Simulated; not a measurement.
**Collinear magnetic orders of FeNi (Tetrataenite)**

A self-consistent run ends on one state, which hangs on the start. Several orders of FeNi (Tetrataenite) are therefore started and their energies compared.

Program: an electronic-structure code. Level of theory: PBEsol; plane-wave spin-polarised DFT, collinear, default PAW files, self-consistent single point. Results are calculated unless marked as measured.

## (1) The structure

It takes space group P4/mmm (No. 123, tetragonal). The conventional cell has a = 2.533 Å, b = 2.533 Å, c = 3.582 Å, α = 90.00°, β = 90.00°, γ = 90.00°. Nearest to Fe lie 8 Ni at 2.53 Å and 4 Fe at 2.53 Å. Nearest to Ni lie 8 Fe at 2.53 Å and 4 Ni at 2.53 Å. Farther neighbours are not listed.

Structure file:

```cif
data_structure
_symmetry_space_group_name_H-M 'P 1'
_symmetry_Int_Tables_number 1
_cell_length_a 2.5330
_cell_length_b 2.5330
_cell_length_c 3.5820
_cell_angle_alpha 90.000
_cell_angle_beta 90.000
_cell_angle_gamma 90.000
_cell_volume 22.98
loop_
_atom_site_label
_atom_site_type_symbol
_atom_site_fract_x
_atom_site_fract_y
_atom_site_fract_z
_atom_site_occupancy
Fe1 Fe 0.00000 0.00000 0.00000 1
Ni2 Ni 0.50000 0.50000 0.50000 1
```

## (2) Order 1, typed as ferro ++

The first start has every moment pointing the same way.

File input.yaml:

```yaml
crystal:
  lattice:
    - [2.533, 0.0, 0.0]
    - [0.0, 2.533, 0.0]
    - [0.0, 0.0, 3.582]
  atoms:
    - { symbol: Fe, position: [0.0, 0.0, 0.0], spin: 2.8 }
    - { symbol: Ni, position: [0.5, 0.5, 0.5], spin: 1.0 }
magnetization:
  spin_polarized: true
kpoints:
  mp_grid: { grid: [18, 18, 12] }
hamiltonian:
  xc: pbesol
scf:
  occupations: { method: fermi_dirac, width: 0.15 }
  lower_state_search: "off"
checkpoint:
  write: ground.run
  compress: false
  write_wavefunctions: false
  write_every: 100000
```

Run with:

```
$ dft run input.yaml --threads 2 --pin off --max-ram 5120MiB --backend cpu --events-out ev --progress --plain --runs-dir out
```

Numbers of over 12 decimals in the logs are rounded to 6 here.

Log:

```text
Engine: dft, aarch64-unknown-linux-gnu
Pseudopotentials: kind: paw
Pseudopotential: Fe, paw, valence charge 16, recommended cutoff 420 eV (normal), Fe.paw
Pseudopotential: Ni, paw, valence charge 18, recommended cutoff 420 eV (normal), Ni.paw
Functional definition: PBEsol
  exchange = pbesol_x
  correlation = pbesol_c
Crystal: 2 atoms, lattice volume = 22.982 Å³
Basis set: ecut = 420 eV, 451 PW (Γ)
Bands: 23, of which v1, the nominal top of the filled ones, is band 17 counted from 1 (16 counted from 0)
Symmetry: 16 space group operations
Space group: P4/mmm (ITA 123), of the structure as read, at distance tolerance 2.8e-5 Å
Magnetic group: BNS 123.339 (UNI 999), of the structure as read, at distance tolerance 2.8e-5 Å
k-points: 385 of 3888
Non-local potential: Fe, projectors of the file, l = 0: 3, l = 1: 2, l = 2: 3, l = 3: 1
Non-local potential: Ni, projectors of the file, l = 0: 3, l = 1: 2, l = 2: 3, l = 3: 1
PAW form: soft (Blöchl's): semilocal exchange-correlation on the pseudo side does not see the compensation charge
PAW frozen core: Fe, regenerated for the run's functional, and the local potential with it (the file was generated under x = pbe(κ = 0.804, μ = 0.219515), c = pbe(β = 0.066725))
PAW frozen core: Ni, regenerated for the run's functional, and the local potential with it (the file was generated under x = pbe(κ = 0.804, μ = 0.219515), c = pbe(β = 0.066725))
PAW one-centre angular grid: Fe, 590 points (default); XC on 64 Gauss nodes
PAW one-centre angular grid: Ni, 590 points (default); XC on 64 Gauss nodes
Initial density: superposition of atomic densities (chi_scale 0.1, normalization cell)
Starting moments: Σ|m| = 3.8 μB on 2 of 2 sites
Initial wavefunctions: pseudopotential atomic-orbital guess
Functional: x = pbesol(κ = 0.804, μ = 0.123457), c = pbesol(β = 0.046)
SCF iter   1: F=—  HF=-10253.891613 eV  |F-HF|=—  |Δ(HF+E_count)|=         —  Δρ=7.61e-2 (↑3.72e-2 ↓7.61e-2)  dr2=2.06e0  dr2_m=2.18e-1  M=3.275 μB ∫|m|=3.349 μB  β_m=0.30  ethr=3.10e-3  ⟨swp⟩=4.7  Hψ=63691  notcnv=0
preconditioner: auto → none  [metal: Δε(μ)=0.002 eV  Ē_g=9.140 eV  σ=0.150 eV  W_gap=0.00  n_scr=6 (ndim 8)  ℏωp=32.9 eV  f_vac=0.000  D(μ)=1.82/eV (n_scr^D=20)  sad-step TF]
SCF iter   2: F=—  HF=-10253.945644 eV  |F-HF|=—  |Δ(HF+E_count)|=   5.40e-2  Δρ=5.74e-2 (↑3.30e-2 ↓5.74e-2)  dr2=1.40e0  dr2_m=5.92e-2  M=3.264 μB ∫|m|=3.376 μB  β_m=0.30  ethr=3.10e-3  ⟨swp⟩=2.4  Hψ=29847  notcnv=0  defer=41
SCF iter   3: F=—  HF=-10253.926211 eV  |F-HF|=—  |Δ(HF+E_count)|=   1.94e-2  Δρ=5.47e-2 (↑1.34e-2 ↓5.47e-2)  dr2=8.18e-1  dr2_m=1.19e-1  M=3.265 μB ∫|m|=3.403 μB  β_m=0.30  ethr=3.10e-3  ⟨swp⟩=2.6  Hψ=26534  notcnv=0  defer=41
SCF iter   4: F=—  HF=-10253.909373 eV  |F-HF|=—  |Δ(HF+E_count)|=   1.68e-2  Δρ=2.39e-2 (↑5.97e-3 ↓2.39e-2)  dr2=1.32e-1  dr2_m=3.14e-2  M=3.262 μB ∫|m|=3.424 μB  β_m=0.30  ethr=2.41e-3  ⟨swp⟩=2.0  Hψ=26996  notcnv=0  defer=44
SCF iter   5: F=—  HF=-10253.910190 eV  |F-HF|=—  |Δ(HF+E_count)|=   8.17e-4  Δρ=1.03e-2 (↑1.03e-2 ↓1.03e-2)  dr2=5.23e-2  dr2_m=8.35e-3  M=3.250 μB ∫|m|=3.432 μB  β_m=0.30  ethr=3.87e-4  ⟨swp⟩=2.0  Hψ=21182  notcnv=0  defer=44
SCF iter   6: F=—  HF=-10253.917536 eV  |F-HF|=—  |Δ(HF+E_count)|=   7.35e-3  Δρ=6.14e-3 (↑6.14e-3 ↓5.13e-3)  dr2=1.10e-3  dr2_m=6.39e-3  M=3.251 μB ∫|m|=3.447 μB  β_m=0.30  ethr=1.54e-4  ⟨swp⟩=1.0  Hψ=18048  notcnv=0  defer=45
SCF iter   7: F=—  HF=-10253.923116 eV  |F-HF|=—  |Δ(HF+E_count)|=   5.58e-3  Δρ=5.21e-3 (↑5.21e-3 ↓3.98e-3)  dr2=2.39e-3  dr2_m=3.97e-3  M=3.249 μB ∫|m|=3.458 μB  β_m=0.30  ethr=3.24e-6  ⟨swp⟩=2.0  Hψ=25218  notcnv=0  defer=45
SCF iter   8: F=—  HF=-10253.925937 eV  |F-HF|=—  |Δ(HF+E_count)|=   2.82e-3  Δρ=4.06e-3 (↑4.06e-3 ↓3.39e-3)  dr2=5.77e-4  dr2_m=2.81e-3  M=3.250 μB ∫|m|=3.467 μB  β_m=0.30  ethr=3.24e-6  ⟨swp⟩=1.4  Hψ=19232  notcnv=0  defer=45
Mixer restart at iter 8: flushing history
spin-set hold released at iteration 8 (site moments contracting): the magnetisation degrees of freedom join the quasi-Newton model from the next iteration; the mixer history was flushed
SCF iter   9: F=—  HF=-10253.928003 eV  |F-HF|=—  |Δ(HF+E_count)|=   2.07e-3  Δρ=6.19e-3 (↑2.78e-3 ↓6.19e-3)  dr2=7.57e-3  dr2_m=3.01e-3  M=3.251 μB ∫|m|=3.476 μB  β_m=0.43  ethr=1.70e-6  ⟨swp⟩=2.0  Hψ=24197  notcnv=0  defer=45
SCF iter  10: F=—  HF=-10253.937918 eV  |F-HF|=—  |Δ(HF+E_count)|=   9.92e-3  Δρ=1.91e-2 (↑9.02e-3 ↓1.91e-2)  dr2=1.64e-1  dr2_m=6.69e-3  M=3.246 μB ∫|m|=3.479 μB  β_m=0.05  ethr=1.70e-6  ⟨swp⟩=2.1  Hψ=35211  notcnv=0  defer=45  recentre
SCF iter  11: F=—  HF=-10253.928306 eV  |F-HF|=—  |Δ(HF+E_count)|=   9.61e-3  Δρ=2.67e-3 (↑2.66e-3 ↓2.67e-3)  dr2=7.61e-6  dr2_m=1.49e-3  M=3.251 μB ∫|m|=3.480 μB  β_m=0.18  ethr=1.70e-6  ⟨swp⟩=2.0  Hψ=35331  notcnv=0  defer=45
SCF iter  12: F=—  HF=-10253.929559 eV  |F-HF|=—  |Δ(HF+E_count)|=   1.25e-3  Δρ=2.32e-3 (↑1.24e-3 ↓2.32e-3)  dr2=2.97e-4  dr2_m=6.66e-4  M=3.252 μB ∫|m|=3.491 μB  β_m=0.73  ethr=2.24e-8  ⟨swp⟩=2.5  Hψ=34961  notcnv=0  defer=44
SCF iter  13: F=—  HF=-10253.929986 eV  |F-HF|=—  |Δ(HF+E_count)|=   4.27e-4  Δρ=8.85e-4 (↑5.97e-4 ↓8.85e-4)  dr2=2.32e-4  dr2_m=6.12e-5  M=3.256 μB ∫|m|=3.507 μB  β_m=0.86  ethr=2.24e-8  ⟨swp⟩=2.7  Hψ=34701  notcnv=0  defer=44
SCF iter  14: F=—  HF=-10253.930005 eV  |F-HF|=—  |Δ(HF+E_count)|=   1.89e-5  Δρ=8.61e-4 (↑3.61e-4 ↓8.61e-4)  dr2=2.70e-4  dr2_m=1.58e-5  M=3.258 μB ∫|m|=3.511 μB  β_m=0.86  ethr=2.24e-8  ⟨swp⟩=2.0  Hψ=31952  notcnv=0  defer=44
SCF iter  15: F=—  HF=-10253.929991 eV  |F-HF|=—  |Δ(HF+E_count)|=   1.36e-5  Δρ=3.84e-4 (↑1.23e-4 ↓3.84e-4)  dr2=5.64e-5  dr2_m=3.71e-6  M=3.259 μB ∫|m|=3.511 μB  β_m=0.79  ethr=2.24e-8  ⟨swp⟩=2.1  Hψ=29668  notcnv=0  defer=44
SCF iter  16: F=—  HF=-10253.929988 eV  |F-HF|=—  |Δ(HF+E_count)|=   3.07e-6  Δρ=1.03e-4 (↑4.14e-5 ↓1.03e-4)  dr2=4.35e-6  dr2_m=2.82e-7  M=3.259 μB ∫|m|=3.511 μB  β_m=0.69  ethr=2.24e-8  ⟨swp⟩=1.4  Hψ=19570  notcnv=0  defer=44
SCF iter  17: F=-10253.929988 eV  HF=-10253.929988 eV  |F-HF|=7.16e-8  |Δ(HF+E_count)|=   2.74e-7  Δρ=1.65e-5 (↑3.12e-6 ↓1.65e-5)  dr2=7.70e-8  dr2_m=9.93e-9  M=3.259 μB ∫|m|=3.511 μB  ethr=2.94e-10  ⟨swp⟩=2.0  Hψ=47415  notcnv=0
SCF 1 converged in 17 iterations: F = -10253.929988 eV  dr2 = 7.70e-8
  greatest PAW one-centre occupation: 1.002 electrons in one spin orbital (limit 2), on the Fe atom at site 0 (counted from 0), in its partial waves of l = 1
SCF converged after 17 iterations
Magnetization: 3.2590 μB (18.6295 up, 15.3705 down)
Absolute magnetization: 3.5121 μB (∫|ρ↑−ρ↓|, with the PAW one-centre terms)
Spin contamination: 0.0773 ħ² per cell (⟨S²⟩ above its minimum at these occupations)
Per-site moments (μB) at R_I (Å): [(2.650070, 1.044833), (0.678744, 1.044833)]
Free energy (F): -10253.929988 eV
Harris-Foulkes:  -10253.929988 eV  (|F-HF|=7.16e-8)
Internal energy: -10253.804743 eV  (E = F + TS)
E sigma→0 (E₀):  -10253.867365 eV
Entropy (-TS):   -0.125245 eV (-62.623 meV/atom)
Fermi energy:    17.654181 eV
--- Per-component energies (eV) ---
  E_band       = -520.995882
  E_kinetic    = 630.441233
  E_local      = -5622.853973  (includes V_loc(G=0)·N_el)
  E_nonlocal   = 857.060205
  E_hartree    = 2347.197093
  E_xc         = -200.773934
  E_vxc        = -259.658959  (∫ρ·V_xc dr)
  E_paw        = -2929.786906  (= ΣΔE_a)
  E_vpaw       = -820.390902  (= ΣTr[D̂ρ^β])
  E_aug_tail   = 0.001233  (compensation charges beyond the density's cutoff)
  E_ewald      = -5335.466184
  E_core_change = 0.376491  (= ΣΔE_core)
  E_smearing   = -0.125245  (= −TS)
  E_closure    = 0.000000  (closes the sum)
  Σ components = -10253.929988   (vs F -10253.929988, Δ=0.00e0)
```

It took 18 s on 2 threads of Arm Neoverse V1, shared host; peak memory 0.53 GiB; 34 s of CPU time.

Site moment by atom:

| atom | site moment (μB) |
| --- | --- |
| Fe1 | 2.65 |
| Ni2 | 0.68 |

The run ends ferromagnetic, with moments up to 2.65 μB.

## (3) Run 2 (antiferro q=(1/2,1/2,0) +−+−)

Wavevectors q are in fractions of the reciprocal vectors of the first cell as typed.

Now an order with opposed moments, at the same cutoff and smearing.

The cell is doubled to 4 atoms to hold this order.

input.yaml, the sections that differ from step 2:

```yaml
crystal:
  lattice:
    - [5.066, 0.0, 0.0]
    - [2.533, 2.533, 0.0]
    - [0.0, 0.0, 3.582]
  atoms:
    - { symbol: Fe, position: [0.0, 0.0, 0.0], spin: 2.8 }
    - { symbol: Fe, position: [0.5, 0.0, 0.0], spin: -2.8 }
    - { symbol: Ni, position: [0.0, 0.5, 0.5], spin: 1.0 }
    - { symbol: Ni, position: [0.5, 0.5, 0.5], spin: -1.0 }
kpoints:
  mp_grid: { grid: [9, 18, 12] }
# magnetization, hamiltonian, scf, checkpoint: as in step 2
```

Log:

```text
band count auto-derived: 47 (N_el = 68.0; filled up to band 34; 46 by the electrons, moments and atoms)
[...]
Crystal: 4 atoms, lattice volume = 45.965 Å³
Basis set: ecut = 420 eV, 895 PW (Γ)
Bands: 47, of which v1, the nominal top of the filled ones, is band 34 counted from 1 (33 counted from 0)
Symmetry: 8 space group operations
[...]
k-points: 350 of 1944
[...]
Starting moments: Σ|m| = 7.6 μB on 4 of 4 sites
Starting magnetic order: antiferromagnet; a translation exchanges its spin sublattices: spin-degenerate at every k-point
[...]
SCF iter   1: F=—  HF=-20507.439006 eV  |F-HF|=—  |Δ(HF+E_count)|=         —  Δρ=9.43e-2 (↑9.43e-2 ↓9.43e-2)  dr2=8.54e0  dr2_m=1.66e0  M=0.000 μB ∫|m|=5.787 μB  β_m=0.30  ethr=3.10e-3  ⟨swp⟩=4.7  Hψ=52016  notcnv=0  defer=554
[...]
spin=Collinear: Kerker preconditioning applied to the charge; magnetization (m = ρ↑ − ρ↓) channel mixes plain (no charge-response kernel on spin).
SCF iter   2: F=—  HF=-20507.825075 eV  |F-HF|=—  |Δ(HF+E_count)|=   3.86e-1  Δρ=1.13e-1 (↑1.13e-1 ↓1.13e-1)  dr2=1.67e1  dr2_m=9.11e-1  M=0.000 μB ∫|m|=5.245 μB  β_m=0.30  ethr=3.10e-3  ⟨swp⟩=2.9  Hψ=29235  notcnv=0  defer=861
[...]
SCF iter  20: F=-20507.297789 eV  HF=-20507.297789 eV  |F-HF|=1.34e-8  |Δ(HF+E_count)|=   1.89e-8  Δρ=3.43e-6 (↑3.43e-6 ↓3.43e-6)  dr2=1.42e-8  dr2_m=5.79e-10  M=0.000 μB ∫|m|=4.779 μB  ethr=1.47e-10  ⟨swp⟩=1.1  Hψ=33681  notcnv=0
SCF 1 converged in 20 iterations: F = -20507.297789 eV  dr2 = 1.42e-8
[...]
SCF converged after 20 iterations
Magnetization: 0.0000 μB (34.0000 up, 34.0000 down)
Absolute magnetization: 4.8020 μB (∫|ρ↑−ρ↓|, with the PAW one-centre terms)
[...]
Per-site moments (μB) at R_I (Å): [(2.253127, 1.044833), (-2.253127, 1.044833), (4.825464998107324e-6, 1.044833), (-4.825464998107324e-6, 1.044833)]
Free energy (F): -20507.297789 eV
[...]
Internal energy: -20506.724539 eV  (E = F + TS)
E sigma→0 (E₀):  -20507.011164 eV
Entropy (-TS):   -0.573249 eV (-143.312 meV/atom)
Fermi energy:    17.839111 eV
[...]
```

Wall time 32 s (2 threads); peak memory 1 GiB.

Site moment by atom:

```
atom  site moment (μB)
 Fe1              2.25
 Fe2             -2.25
 Ni3              0.00
 Ni4              0.00
```

The run ends antiferromagnetic, with moments up to 2.25 μB; some typed moments fell under 0.15 μB, 141 meV an atom above the first run in free energy.

## (4) Order 3, typed as antiferro q=(0,1/2,1/2) +−+−

The density is converged from the given moments; the state reached depends on that start.

This order needs a doubled cell of 4 atoms.

This run holds the same structure in another cell (a 5.066 → 2.533 Å, b 3.582 → 5.066 Å, c 3.582 → 4.387 Å, α 90.0 → 54.7°, γ 45.0 → 90.0°).

input.yaml, the sections that differ from step 3:

```yaml
crystal:
  lattice:
    - [2.533, 0.0, 0.0]
    - [0.0, 5.066, 0.0]
    - [0.0, 2.533, 3.582]
  atoms:
    - { symbol: Fe, position: [0.0, 0.0, 0.0], spin: 2.8 }
    - { symbol: Fe, position: [0.0, 0.5, 0.0], spin: -2.8 }
    - { symbol: Ni, position: [0.5, 0.0, 0.5], spin: 1.0 }
    - { symbol: Ni, position: [0.5, 0.5, 0.5], spin: -1.0 }
kpoints:
  mp_grid: { grid: [17, 11, 12] }
# magnetization, hamiltonian, scf, checkpoint: as in step 3
```

Log:

```text
[...]
Crystal: 4 atoms, lattice volume = 45.965 Å³
Basis set: ecut = 420 eV, 907 PW (Γ)
Bands: 47, of which v1, the nominal top of the filled ones, is band 34 counted from 1 (33 counted from 0)
Symmetry: 4 space group operations
[...]
k-points: 603 of 2244
[...]
Starting moments: Σ|m| = 7.6 μB on 4 of 4 sites
[...]
Absolute magnetization: 5.2088 μB (∫|ρ↑−ρ↓|, with the PAW one-centre terms)
[...]
Per-site moments (μB) at R_I (Å): [(2.439613, 1.044833), (-2.439613, 1.044833), (5.877383597169987e-6, 1.044833), (-5.877383597169987e-6, 1.044833)]
Free energy (F): -20507.360400 eV
[...]
Internal energy: -20506.897376 eV  (E = F + TS)
E sigma→0 (E₀):  -20507.128888 eV
Entropy (-TS):   -0.463024 eV (-115.756 meV/atom)
Fermi energy:    17.704076 eV
[...]
[key lines of the parts left out:]
SCF converged after 21 iterations
Magnetization: 0.0000 μB (34.0000 up, 34.0000 down)
```

Wall time 60 s (2 threads); peak memory 1.5 GiB; 2 min of CPU time.

Site moment by atom:

```
atom  site moment (μB)
 Fe1              2.44
 Fe2             -2.44
 Ni3              0.00
 Ni4              0.00
```

The run ends antiferromagnetic, with moments up to 2.44 μB; some typed moments fell under 0.15 μB, 125 meV an atom above the first run in free energy.

## (5) Start 4: antiferro q=(0,1/2,0) +−+−

A self-consistent run from these starting moments shows which magnetic state they lead to.

The cell is doubled to 4 atoms to hold this order.

This run holds the same structure in another cell (c 4.387 → 3.582 Å, α 54.7 → 90.0°).

input.yaml, the sections that differ from step 4:

```yaml
crystal:
  lattice:
    - [2.533, 0.0, 0.0]
    - [0.0, 5.066, 0.0]
    - [0.0, 0.0, 3.582]
  atoms:
    - { symbol: Fe, position: [0.0, 0.0, 0.0], spin: 2.8 }
    - { symbol: Fe, position: [0.0, 0.5, 0.0], spin: -2.8 }
    - { symbol: Ni, position: [0.5, 0.25, 0.5], spin: 1.0 }
    - { symbol: Ni, position: [0.5, 0.75, 0.5], spin: -1.0 }
kpoints:
  mp_grid: { grid: [18, 9, 12] }
# magnetization, hamiltonian, scf, checkpoint: as in step 4
```

Log:

```text
[...]
Crystal: 4 atoms, lattice volume = 45.965 Å³
Basis set: ecut = 420 eV, 895 PW (Γ)
Bands: 47, of which v1, the nominal top of the filled ones, is band 34 counted from 1 (33 counted from 0)
[... 1 set-up line as in the run before ...]
[...]
k-points: 350 of 1944 (time reversal used)
[...]
Starting moments: Σ|m| = 7.6 μB on 4 of 4 sites
[...]
Absolute magnetization: 5.3828 μB (∫|ρ↑−ρ↓|, with the PAW one-centre terms)
[...]
Per-site moments (μB) at R_I (Å): [(2.514742, 1.044833), (-2.514742, 1.044833), (1.7966803434773116e-6, 1.044833), (-1.7966803434723279e-6, 1.044833)]
Free energy (F): -20507.572759 eV
[...]
Internal energy: -20507.193006 eV  (E = F + TS)
E sigma→0 (E₀):  -20507.382882 eV
Entropy (-TS):   -0.379754 eV (-94.938 meV/atom)
Fermi energy:    17.727173 eV
[...]
[key lines of the parts left out:]
SCF converged after 23 iterations
Magnetization: 0.0000 μB (34.0000 up, 34.0000 down)
```

Elapsed: 73 s, on 2 threads; peak memory 1 GiB; 2.4 min of CPU time.

The run ends antiferromagnetic, with moments up to 2.51 μB; some typed moments fell under 0.15 μB, 71.8 meV an atom above the first run in free energy.

## (6) Energies of the orders

Lowest of the starts tried; no proof of the ground state; «order kept» is no where a typed moment turned over or fell under 0.15 μB. Ranking, by row:

```csv
typed order,final state,order kept,energy over the lowest (meV an atom),energy (meV a magnetic atom),largest moment (μB),net moment (μB a cell),atoms
ferro ++,ferromagnetic,yes,0,0,2.65,3.259,2
"antiferro q=(0,1/2,0) +-+-",antiferromagnetic,no,71.8,71.8,2.515,0,4
"antiferro q=(0,1/2,1/2) +-+-",antiferromagnetic,no,124.9,124.9,2.44,0,4
"antiferro q=(1/2,1/2,0) +-+-",antiferromagnetic,no,140.5,140.5,2.253,0,4
```

## (7) Summary of results

```json
{
 "lowest state found": "ferromagnetic (typed ferro ++)",
 "largest site moment in that state": "2.65 μB",
 "net moment a cell in that state": "3.26 μB",
 "next state": "antiferromagnetic, 71.8 meV a magnetic atom higher"
}
```

What this shows: Of the runs that finished, the ferromagnetic state from the start «ferro ++» lies lowest, with moments up to 2.65 μB, 72 meV a magnetic atom below the next, an antiferromagnetic state. 3 of 4 starts lost or turned typed moments, so their energies belong to the state reached, not the one typed. These are free energies at a smearing of 0.15 eV; extrapolated to zero width the step to the next state is 88.0 meV a magnetic atom.

What this leaves open: The k meshes of the cells are not all equivalent, which blurs small differences. Only free energies at a smearing of 0.15 eV are compared; with states at the Fermi level the differences shift at zero width. Only 4 distinct collinear end states were compared; further patterns, canted and longer-period orders are not in the ranking. The cell is a database entry; whether it is the phase that this substance takes at low temperature was not checked, so the results belong to this structure alone. The program's own search for lower states was off in the run that this rests on.

[Logs and program files are shortened in this print: banners, set-up blocks, solver, clock and traceback lines can be left out without a mark of their own.]

[Logs are printed without paths, hosts, clocks, repeated set-up lines and the standing remarks that a program may print on its own settings, such as how far it seeks lower states.]

[Hosts, paths, dates, database ids (printed as entryN), source tags and the programs' standing remarks are cut or masked in the printed files.]

[Where a cell is said to come from a database of computed structures, the database is the Materials Project.]
